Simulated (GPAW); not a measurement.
## A GW chain in GPAW: CaCd2P2 (P-3m1)

How does a plane-wave GW calculation on CaCd2P2 (P-3m1) run from the first input to the gap?

Program: GPAW 26.7.0. Level of theory: LDA and many-body steps on it, plane waves. Results are calculated unless marked as measured.

### 1. The starting structure

It takes space group P-3m1 (No. 164, trigonal). The conventional cell has a = 4.277 Å, b = 4.277 Å, c = 7.031 Å, α = 90.00°, β = 90.00°, γ = 120.00°. Nearest to Ca lie 6 P at 2.99 Å. Cd has 4 P at 2.62 to 2.79 Å nearest. Nearest to P lie 4 Cd at 2.62 to 2.79 Å and 3 Ca at 2.99 Å. Farther neighbours are not listed.

Structure file:

```cif
data_structure
_symmetry_space_group_name_H-M 'P-3m1'
_symmetry_Int_Tables_number 164
_cell_length_a 4.2770
_cell_length_b 4.2770
_cell_length_c 7.0310
_cell_angle_alpha 90.000
_cell_angle_beta 90.000
_cell_angle_gamma 120.000
_cell_volume 111.38
loop_
_atom_site_label
_atom_site_type_symbol
_atom_site_symmetry_multiplicity
_atom_site_Wyckoff_symbol
_atom_site_fract_x
_atom_site_fract_y
_atom_site_fract_z
_atom_site_occupancy
Ca1 Ca 1 a 0.00000 0.00000 0.00000 1
Cd1 Cd 2 d 0.33333 0.66667 0.63690 1
P1 P 2 d 0.33333 0.66667 0.24050 1
```

The cell and positions come from the Crystallography Open Database and are kept as given unless a step says otherwise.

### 2. Ground state

This step: GPAW 26.7.0; DFT, LDA, plane waves, PAW.

The ground-state density comes first.

run.py reads:

```python
import json
import numpy as np
from gpaw.mpi import world
from ase import Atoms
from gpaw import GPAW, PW, FermiDirac

atoms = Atoms(['Ca', 'Cd', 'Cd', 'P', 'P'],
    cell=[[4.2770000000, 0.0000000000, 0.0000000000],
      [-2.1385000000, 3.7039906520, 0.0000000000],
      [0.0000000000, 0.0000000000, 7.0310000000]],
    scaled_positions=[[0.0000000000, 0.0000000000, 0.0000000000],
      [0.3333333333, 0.6666666667, 0.6369000000],
      [0.6666666667, 0.3333333333, 0.3631000000],
      [0.3333333333, 0.6666666667, 0.2405000000],
      [0.6666666667, 0.3333333333, 0.7595000000]],
    pbc=(True, True, True))
calc = GPAW(mode=PW(450),
    xc='LDA',
    kpts={'size': (6, 6, 4), 'gamma': True},
    occupations=FermiDirac(0.001),
    nbands=-8,
    convergence={'density': 1e-6, 'bands': -3},
    maxiter=100,
    txt='gs.txt')
atoms.calc = calc
res = {'energy': atoms.get_potential_energy()}
kpts = calc.get_ibz_k_points()
res['kpts'] = kpts
res['eigenvalues'] = [calc.get_eigenvalues(kpt=k) for k in range(len(kpts))]
res['n_electrons'] = calc.get_number_of_electrons()
calc.write('gs.gpw')

if world.rank == 0:
    with open('result.json', 'w') as f:
        json.dump(res, f, default=lambda x: x.tolist())
```

On the command line:

```sh
$ mpirun -n 4 gpaw python run.py
```

Numbers of over 12 decimals in the logs are rounded to 6 here.

Log:

```text
__  _  _
 | _ |_)|_||  |
 |__||  | ||/\| - 26.7.0

Input parameters:
  mode=PW(ecut=450.000000),
  convergence={'density': 1e-06, 'bands': -3},
  kpts=MonkhorstPack(size=(6, 6, 4), gamma=True),
  maxiter=100,
  nbands=-8,
  occupations=Occupations(name='fermi-dirac', width=0.001, fixmagmom=False),
  xc=XC(name='LDA')
  [... matrices ...]
Diagonalizing LCAO Hamiltonian
Converting LCAO to pw mode

             P
         Cd

         P   Cd

       Ca

Atoms  # Å, Bohr magnetons
|   | symbol |         x |        y |        z |    initial magnetic moments |
| 0 |     Ca |  0.000000 | 0.000000 | 0.000000 | ( 0.0000,  0.0000,  0.0000) |
| 1 |     Cd | -0.000000 | 2.469327 | 4.478044 | ( 0.0000,  0.0000,  0.0000) |
| 2 |     Cd |  2.138500 | 1.234664 | 2.552956 | ( 0.0000,  0.0000,  0.0000) |
| 3 |      P | -0.000000 | 2.469327 | 1.690955 | ( 0.0000,  0.0000,  0.0000) |
| 4 |      P |  2.138500 | 1.234664 | 5.340044 | ( 0.0000,  0.0000,  0.0000) |

Unit cell  # Å
| periodic |         x |        y |        z |  lengths |     angles |
|      yes |  4.277000 | 0.000000 | 0.000000 | 4.277000 |  90.000000 |
|      yes | -2.138500 | 3.703991 | 0.000000 | 4.277000 |  90.000000 |
|      yes |  0.000000 | 0.000000 | 7.031000 | 7.031000 | 120.000000 |

Number of symmetries: 12
Symmetry operations  # r_c * U_cc + t_c -> r_c
|    | kind |            matrix            |
|  0 |  σ   |  1, 1, 0,  0,-1, 0,  0, 0, 1 |
|  1 |  S6  |  1, 1, 0, -1, 0, 0,  0, 0,-1 |
|  2 |  E   |  1, 0, 0,  0, 1, 0,  0, 0, 1 |
|  3 |  C2  |  1, 0, 0, -1,-1, 0,  0, 0,-1 |
|  4 |  C2  |  0, 1, 0,  1, 0, 0,  0, 0,-1 |
|  5 |  C3  |  0, 1, 0, -1,-1, 0,  0, 0, 1 |
|  6 |  S6  |  0,-1, 0,  1, 1, 0,  0, 0,-1 |
|  7 |  σ   |  0,-1, 0, -1, 0, 0,  0, 0, 1 |
|  8 |  σ   | -1, 0, 0,  1, 1, 0,  0, 0, 1 |
|  9 |  i   | -1, 0, 0,  0,-1, 0,  0, 0,-1 |
| 10 |  C3  | -1,-1, 0,  1, 0, 0,  0, 0, 1 |
| 11 |  C2  | -1,-1, 0,  0, 1, 0,  0, 0,-1 |

BZ-sampling:
  Number of BZ points: 144
  Number of IBZ points: 24

  Monkhorst-Pack size: [6, 6, 4]
  Monkhorst-Pack shift: [0.083333, 0.083333, 0.125]

K-points  # in reciprocal-cell coordinates
|     |                                coordinates |     weight |
|   0 | (  0.00000000,   0.00000000,   0.00000000) | 0.00694444 |
|   1 | (  0.00000000,   0.00000000,   0.25000000) | 0.01388889 |
|   2 | (  0.00000000,   0.00000000,   0.50000000) | 0.00694444 |
|   3 | (  0.16666667,   0.00000000,  -0.25000000) | 0.04166667 |
|   4 | (  0.16666667,   0.00000000,   0.00000000) | 0.04166667 |
|   5 | (  0.16666667,   0.00000000,   0.25000000) | 0.04166667 |
|   6 | (  0.16666667,   0.00000000,   0.50000000) | 0.04166667 |
|   7 | (  0.33333333,  -0.16666667,   0.00000000) | 0.04166667 |
|   8 | (  0.33333333,  -0.16666667,   0.25000000) | 0.08333333 |
|   9 | (  0.33333333,  -0.16666667,   0.50000000) | 0.04166667 |
| ... |                                            |            |
|  23 | (  0.50000000,   0.50000000,   0.50000000) | 0.02083333 |

Plane wave coefficients: 2443
Cutoff: 450.000000 eV

Spin-components: 1 (collinear spins)
Bands:           30
Projectors:      27
Spin-degeneracy: 2
Datatype:        complex128

  Storage: CPU
  Wave functions: 28_143_360 bytes (7_035_840 per core)
  Projectors: 28_143_360 bytes (7_035_840 per core)
  [... matrices ...]
Parallelization:
  kpt:    4
  domain: 1
  band:   1

Density:
  Valence electrons: 44.0
  Components: 1
  Grid points: [21 21 35]
  Charge: 0.0  # |e|

Potential:
  Grid points: [21 21 35]

species:
  Ca:
    name:    Calcium
    Z:       20.0
    valence: 10
    core:    10
    charge:  0.0  # [|e|]
    compensation charges:
      type: gauss
      rc: 0.37  # [Å]
      lmax: 2
    cutoffs:
      filter: 2.10  # [Å]
      core: 1.17  # [Å]
    projectors
    | kind |    occ | energy [eV] | rcut [Å] |
    |   3s |  2.000 |     -46.826 |    1.175 |
    |   4s |  2.000 |      -3.864 |    1.175 |
    |   3p |  6.000 |     -27.986 |    1.154 |
    |    p |        |      -0.774 |    1.154 |
    |    d |        |       0.000 |    0.937 |

    Using partial waves for Ca as LCAO basis

  Cd:
    name:    Cadmium
    Z:       48.0
    valence: 12
    core:    36
    charge:  0.0  # [|e|]
    compensation charges:
      type: gauss
      rc: 0.38  # [Å]
      lmax: 2
    cutoffs:
      filter: 2.12  # [Å]
      core: 2.62  # [Å]
    projectors
    | kind |    occ | energy [eV] | rcut [Å] |
    |   5s |  2.000 |      -5.950 |    1.191 |
    |   5p |  0.000 |      -1.328 |    1.228 |
    |   4d | 10.000 |     -11.904 |    1.164 |
    |    s |        |      21.261 |    1.191 |
    |    p |        |      25.883 |    1.228 |
    |    d |        |      15.307 |    1.164 |

    Using partial waves for Cd as LCAO basis

  P:
    name:    Phosphorus
    Z:       15.0
    valence: 5
    core:    10
    charge:  0.0  # [|e|]
    compensation charges:
      type: gauss
      rc: 0.30  # [Å]
      lmax: 2
    cutoffs:
      filter: 1.69  # [Å]
      core: 1.81  # [Å]
    projectors
    | kind |    occ | energy [eV] | rcut [Å] |
    |   3s |  2.000 |     -14.015 |    0.953 |
    |   3p |  3.000 |      -5.596 |    0.953 |
    |    s |        |      13.197 |    0.953 |
    |    p |        |      21.615 |    0.953 |
    |    d |        |       0.000 |    0.953 |

    Using partial waves for P as LCAO basis

Reference energy: -341083.557773  # eV

eigensolver:
  PPCG
  Converge bands: -3
  niter=2

density mixing:
  MSR1-Mixer
  Pratt-step length: 0.05
  Maximum mixing coefficient: 0.75
  Old densities: 10
  SVD Regularization: 0.005
  Good broyden scale: 1.0
  Trust region scale: 1.0
  Backstep threshold: 4.0
  History deletion threshold: 6.0
  Fourier metric: weight=20.0, sigma=0.015

occupation numbers:
  Fermi-Dirac:
    width: 0.0010  # eV

poisson solver:
  ecut: 3600.000000  # eV

xc functional:
  name: None

Initialization done in: 1.249 s

convergence criteria:
- Maximum integral of absolute [dens]ity change: 1e-06 electrons / valence electron
- Maximum [total energy] change in last 3 cyles: 0.0005 eV / valence electron
- Maximum integral of absolute [eigenst]ate change: 4e-08 eV^2 / valence electron
maximum number of iterations: 100

SCF iterations
|iter     |     time |      energy | eigst |  dens |
|iter:   1|  |  -22.144170 | +0.85 |       |
|iter:   2|  |  -21.821367 | +0.04 | -1.13 |
|iter:   3|  |  -20.793499 | -0.66 | -1.18 |
|iter:   4|  |  -20.716373 | -1.01 | -1.56 |
|iter:   5|  |  -20.695763 | -1.68 | -1.84 |
|iter:   6|  |  -20.692881 | -2.76 | -2.17 |
|iter:   7|  |  -20.692816c| -3.85 | -2.92 |
|iter:   8|  |  -20.692817c| -5.00 | -3.61 |
|iter:   9|  |  -20.692817c| -5.49 | -4.28 |
|iter:  10|  |  -20.692817c| -3.89 | -4.89 |
|iter:  11|  |  -20.692817c| -3.83 | -5.90 |
|iter:  12|  |  -20.692817c| -3.62 | -6.41c|
|iter:  13|  |  -20.692817c| -3.72 | -7.04c|
|iter:  14|  |  -20.692817c| -3.70 | -7.38c|
|iter:  15|  |  -20.692817c| -3.67 | -7.80c|
|iter:  16|  |  -20.692817c| -3.65 | -8.01c|
|iter:  17|  |  -20.692817c| -3.66 | -8.39c|
|iter:  18|  |  -20.692817c| -3.71 | -8.50c|
|iter:  19|  |  -20.692817c| -3.64 | -9.01c|
|iter:  20|  |  -20.692817c| -3.73 | -8.96c|
|iter:  21|  |  -20.692817c| -3.71 | -9.46c|
|iter:  22|  |  -20.692817c| -3.79 | -9.32c|
|iter:  23|  |  -20.692817c| -3.81 | -9.81c|
|iter:  24|  |  -20.692817c| -4.10 | -9.67c|
|iter:  25|  |  -20.692817c| -4.45 | -9.77c|
|iter:  26|  |  -20.692817c| -4.44 |-10.21c|
|iter:  27|  |  -20.692817c| -5.01 | -9.84c|
|iter:  28|  |  -20.692817c| -5.03 |-10.20c|
|iter:  29|  |  -20.692817c| -5.34 |-10.05c|
|iter:  30|  |  -20.692817c| -5.34 |-10.47c|
|iter:  31|  |  -20.692817c| -5.55 |-10.26c|
|iter:  32|  |  -20.692817c| -5.75 |-10.74c|
|iter:  33|  |  -20.692817c| -5.84 |-11.06c|
|iter:  34|  |  -20.692817c| -5.99 |-11.65c|
|iter:  35|  |  -20.692817c| -6.13 |-12.12c|
|iter:  36|  |  -20.692817c| -6.49 |-12.29c|
[...]
|iter:  48|  |  -20.692817c| -7.09 |-14.52c|
|iter:  49|  |  -20.692817c| -7.19 |-14.19c|
|iter:  50|  |  -20.692817c| -7.22 |-14.45c|
|iter:  51|  |  -20.692817c| -7.34 |-14.36c|
|iter:  52|  |  -20.692817c| -7.39 |-14.63c|
|iter:  53|  |  -20.692817c| -7.49c|-14.56c|

Converged in 53 steps
SCF loop duration: 31.272 s (0.590 s/step)
Energy contributions relative to reference atoms: (reference = -341083.557773)
  [... matrices ...]
Energy contributions:
  Kinetic:          23.930017
  Coulomb:         -18.233510
  Zero:             -0.402564
  External:          0.000000
  Xc:              -25.986761
  Entropy:          -0.000000
  Spinorbit:         0.000000
  ----------------------------
  Free energy:     -20.692817
  Extrapolated:    -20.692817

dipole moment: (-7.083809, -12.269516, -23.290277)  # |e|*Ang

Fermi level: 5.887
Eigenvalues  # (at kpt = [0.000, 0.000, 0.000])
| band index |      eig [eV] | occ [0-2] |
|          0 |       -34.659 |     2.000 |
|        ... |               |           |
|         14 |        -2.353 |     2.000 |
|         15 |        -2.316 |     2.000 |
|         16 |         0.781 |     2.000 |
|         17 |         4.591 |     2.000 |
|         18 |         4.591 |     2.000 |
|         19 |         5.692 |     2.000 |
|         20 |         5.822 |     2.000 |
|         21 |         5.822 |     2.000 |
|         22 |         6.500 |     0.000 |
|         23 |         6.798 |     0.000 |
|         24 |         8.133 |     0.000 |
|         25 |         8.387 |     0.000 |
|         26 |         8.387 |     0.000 |
|         27 |         9.438 |     0.000 |
|         28 |         9.438 |     0.000 |
|         29 |        10.399 |     0.000 |

Gap: 0.678 eV
Transition (v -> c):
  (s=0, k=0, n=21, [0.00, 0.00, 0.00]) -> (s=0, k=0, n=22, [0.00, 0.00, 0.00])
No difference between direct/indirect transitions
# Writing to gs.gpw (mode='')
  [... matrices ...]
```

Run time: 34 s. Hardware: 4 MPI ranks of Arm Neoverse V1, shared host; peak memory 0.73 GiB; 2.3 min of CPU time.

This step gave:

```
total energy               : -20.69 eV
gap                        : 0.6782 eV
k of the valence top       : 0, 0, 0
k of the conduction bottom : 0, 0, 0
least direct gap           : 0.6782 eV
```

The gap is direct, at Γ.

### 3. Empty states on the mesh, 3×3×2 mesh, 384 bands

The sums over transitions need many empty states on a uniform mesh; this step solves for them.

run.py reads:

```python
import json
import numpy as np
from gpaw.mpi import world
from gpaw import GPAW

calc = GPAW('gs.gpw').fixed_density(kpts={'size': (3, 3, 2), 'gamma': True},
    parallel={'domain': 1, 'band': 1},
    txt='nscf.txt')
calc.diagonalize_full_hamiltonian(nbands=384)
calc.write('full.gpw', mode='all')
res = {}
kpts = calc.get_ibz_k_points()
res['kpts'] = kpts
res['eigenvalues'] = [calc.get_eigenvalues(kpt=k) for k in range(len(kpts))]
res['n_electrons'] = calc.get_number_of_electrons()

if world.rank == 0:
    with open('result.json', 'w') as f:
        json.dump(res, f, default=lambda x: x.tolist())
```

On the command line:

```sh
$ mpirun -n 4 gpaw python run.py
```

Log:

```text
Diagonalizing LCAO Hamiltonian
Converting LCAO to pw mode
convergence criteria:
- Maximum integral of absolute [eigenst]ate change: 4e-08 eV^2 / valence electron
maximum number of iterations: 100

SCF iterations
|iter     |     time |      energy | eigst |  dens |
|iter:   1|  |             | +0.77 |       |
|iter:   2|  |             | -0.01 |       |
|iter:   3|  |             | -0.64 |       |
[...]
|iter:  34|  |             | -6.87 |       |
|iter:  35|  |             | -7.34 |       |
|iter:  36|  |             | -7.83c|       |
SCF steps: 36
  __  _  _
 | _ |_)|_||  |
 |__||  | ||/\| - 26.7.0

Input parameters:
  mode=PW(ecut=450.000000),
  convergence={'density': 1e-06, 'bands': -3},
  gpts=array([21, 21, 35]),
  kpts=MonkhorstPack(size=(3, 3, 2), gamma=True),
  maxiter=100,
  nbands=30,
  occupations=Occupations(name='fermi-dirac', width=0.001, fixmagmom=False),
  parallel={'domain': 1, 'band': 1},
  xc=XC(name='LDA')
Matrix size: 2443x2443
# Writing to full.gpw (mode='all')
  [... matrices ...]

timing:  # [seconds]
  Total: 35.030  # ━━━━━━━━━━━━━━━━━━━━━━━━━━━━━━━━━━━━━━━━━━━━━━━━━━━━━━━━━━
```

It took 46 s on 4 MPI ranks; peak memory 2.2 GiB; 3.1 min of CPU time.

Numbers from this step:

```
gap                                                           : 0.6782 eV
k of the valence top                                          : 0, 0, 0
k of the conduction bottom                                    : 0, 0, 0
least direct gap                                              : 0.6782 eV
k points computed                                             : 6
lowest point of the top converged band, above the valence top : 115.3140 eV
```

On this mesh the gap is 0.678 eV.

### 4. Screening and self-energy, 3×3×2 mesh, 174 bands, screening to 78 eV

Now the one-shot GW correction: screening in the RPA, then the self-energy of the levels asked for.

This step: G0W0 on LDA, plane waves, PAW.

run.py reads:

```python
import json
import numpy as np
from gpaw.mpi import world
from gpaw.response.g0w0 import G0W0

gw = G0W0('full.gpw',
    filename='gw',
    kpts=[0],
    bands=(20, 24),
    ecut=78,
    nbands=174,
    integrate_gamma='WS',
    ppa=True)
gw.calculate()
res = {mode: {k: v for k, v in r.items() if k != 'sigma_eskwn'}
       for mode, r in gw.all_results.items()}

if world.rank == 0:
    with open('result.json', 'w') as f:
        json.dump(res, f, default=lambda x: x.tolist())
```

On the command line:

```sh
$ mpirun -n 4 gpaw python run.py
```

Log:

```text
Using integrator: PointIntegrator
FrequencyGridDescriptor(from 0.000+0.000j to 0.000+27.211j eV, 2 points)
Nonperiodic BCs:  [False False False]
Using integrator: PointIntegrator
FrequencyGridDescriptor(from 0.000+0.000j to 0.000+27.211j eV, 2 points)
Nonperiodic BCs:  [False False False]
  ___  _ _ _
 |   || | | |
 | | || | | |
 |__ ||_____|
 |___|

BZ k-points: Symmetries present (total): 12

  [... matrices ...]
18 k-points: 3 x 3 x 2 Monkhorst-Pack grid + [0.000000,0.000000,1/4]
6 k-points in the irreducible part of the Brillouin zone
       k-points in crystal coordinates                weights
   0:     0.00000000    0.00000000    0.00000000          1/18
   1:     0.00000000    0.00000000    0.50000000          1/18
   2:     0.33333333    0.00000000    0.00000000          6/18
   3:     0.33333333    0.00000000    0.50000000          6/18
   4:     0.33333333    0.33333333    0.00000000          2/18
   5:     0.33333333    0.33333333    0.50000000          2/18

Distributing spins, k-points and bands (1 x 1 x 4) over 4 processes
Number of blocks: 1

Quasi particle states:
k-points (IBZ indices): [0]
Band range: (20, 24)
  [... matrices ...]
Computational parameters:
Plane wave cut-off: 78 eV
Number of bands: 174
Coulomb cutoff: None
Broadening: 0.1 eV

fxc modes: GW
Kernel: RPA
Using Godby-Needs plasmon-pole approximation:
  Fitting energy: i*E0, E0 = 1.000 Hartree
Summing all q:

Calculating screened Coulomb potential
No Coulomb truncation
FrequencyGridDescriptor(from 0.000+0.000j to 0.000+27.211j eV, 2 points)
Removing empty qpoint cache files...

Calculating chi0 body with:
    Ground state adapter containing:
    Number of spins: 1
    Number of kpoints: 18
    Number of irreducible kpoints: 6
    Number of completely occupied states: 22
    Number of partially occupied states: 22
    Occupied states memory: 5.181427 M / cpu

    Linear response parametrization:
    q_c: [0.0, 0.0, 0.0]
    Number of frequency points: 2
    Planewave cutoff: 78.0
    Number of bands: 174
    Number of planewaves: 161
    Broadening (eta): 1e-06
    comm.size: 4
    kncomm.size: 4
    blockcomm.size: 1

    Memory estimate of potentially large arrays:
        chi0_wGG: 0.791046 M / cpu
Integrating chi0 body.

Symmetries of q_c:
    Direct symmetries (Uq -> q): 12
    Indirect symmetries (TUq -> q): 0
In total 12 allowed symmetries.

  [... matrices ...]
6 groups of equivalent kpoints. 66.666667% reduction.

Integral kind: response function
Integrating chi0 head and wings.

Symmetries of q_c:
    Direct symmetries (Uq -> q): 12
    Indirect symmetries (TUq -> q): 0
In total 12 allowed symmetries.

  [... matrices ...]
6 groups of equivalent kpoints. 66.666667% reduction.

Integral kind: response function wings

Calculating chi0 body with:
    Ground state adapter containing:
    Number of spins: 1
    Number of kpoints: 18
    Number of irreducible kpoints: 6
    Number of completely occupied states: 22
    Number of partially occupied states: 22
    Occupied states memory: 5.181427 M / cpu

[... the further q-points ...]

Results:
f:      Occupation numbers
eps:     KS-eigenvalues [eV]
vxc:     KS vxc [eV]
exx:     Exact exchange [eV]
sigma:   Self-energies [eV]
dsigma:  Self-energy derivatives
Z:       Renormalization factors
qp:      QP-energies [eV]

k-point 0 (0): (0.000, 0.000, 0.000)                GW
band       f     eps     vxc     exx   sigma  dsigma       Z      qp
                                                                   GW
  20   1.000   5.822 -15.797 -17.378   1.496  -0.286   0.778   5.756
  21   1.000   5.822 -15.797 -17.378   1.496  -0.286   0.778   5.756
  22   0.000   6.500 -13.266  -8.747  -3.840  -0.264   0.791   7.037
  23   0.000   6.798 -14.603 -10.104  -3.679  -0.266   0.790   7.446
```

Elapsed: 28 s, on 4 MPI ranks; peak memory 1.5 GiB.

Numbers from this step:

| Item | Value |
| --- | --- |
| G0W0 gap on the points computed | 1.281 eV |
| least direct G0W0 gap on the computed points | 1.281 eV |
| Z at the valence top | 0.7776 |
| Z at the conduction bottom | 0.7911 |
| starting gap on the mesh | 0.6782 eV |
| k of the valence top | 0, 0, 0 |
| k of the conduction bottom | 0, 0, 0 |

The gap on the mesh goes from 0.68 eV to 1.28 eV, a correction of +0.60 eV.

Limits: finite bands, cutoff and mesh; no spin-orbit coupling; coarse k mesh. v1 is the top filled band, c1 the lowest empty one. The levels before and after the correction (eV, zero at the valence-band top of each column):

```csv
,conduction bottom,valence top
Kohn-Sham,0.68,0.00
G0W0,1.28,0.00
```

|  | level | energy (eV) |
| --- | --- | --- |
| Kohn-Sham | Γ v2-v1 | 0.000 |
| Kohn-Sham | Γ c1 | 0.678 |
| Kohn-Sham | Γ c2 | 0.977 |
| G0W0 | Γ v2-v1 | 0.000 |
| G0W0 | Γ c1 | 1.281 |
| G0W0 | Γ c2 | 1.690 |

### 5. Where the time went

Times are wall times on 4 MPI ranks of Arm Neoverse V1, shared host, good to a factor of about two.

```csv
step,time,share,memory (GiB)
ground state,34 s,32 %,0.73
empty states on the mesh,46 s,42 %,2.2
screening and self-energy,28 s,26 %,1.5
```

### 6. Results

```yaml
lda_gap: 0.68 eV, direct
g0w0_gap_on_the_mesh: 1.28 eV
gw_settings: 3×3×2 mesh, 174 bands, screening to 78 eV, Godby-Needs plasmon pole
known_limits: not at the basis limit; no spin-orbit coupling; coarse k mesh
```

**Reading.** G0W0 moves the gap on the mesh from 0.68 eV to 1.28 eV (+0.60 eV), with Z of 0.78 and 0.79 at the edges. Only 1 of the mesh's irreducible points was corrected, so a valley elsewhere could overtake. Bands and cutoff are finite, so the gap is not at the basis limit. The miss can reach some tenths of an eV and take either sign; the mesh is an error of its own. These stock PAW sets were not made for GW. In the G0W0 run levels were corrected at 1 k point alone, so a gap called «on the mesh» is the least over those, and an edge elsewhere would be missed. The 3×3×2 mesh is coarse for this cell, which bears on the long-range parts of exchange and screening. The many-body steps are scalar-relativistic: spin-orbit coupling is not in them.

[Paths, hosts, dates, memory and timing lines, banners, echoed tables and standing remarks are left out of the program output.]

[Logs are printed without paths, hosts, clocks, repeated set-up lines and the standing remarks that a program may print on its own settings, such as how far it seeks lower states.]

[Runs of the session that timed out or met a known fault of the program may be left out.]

[Hosts, paths, dates, database ids (printed as entryN), source tags and the programs' standing remarks are cut or masked in the printed files.]
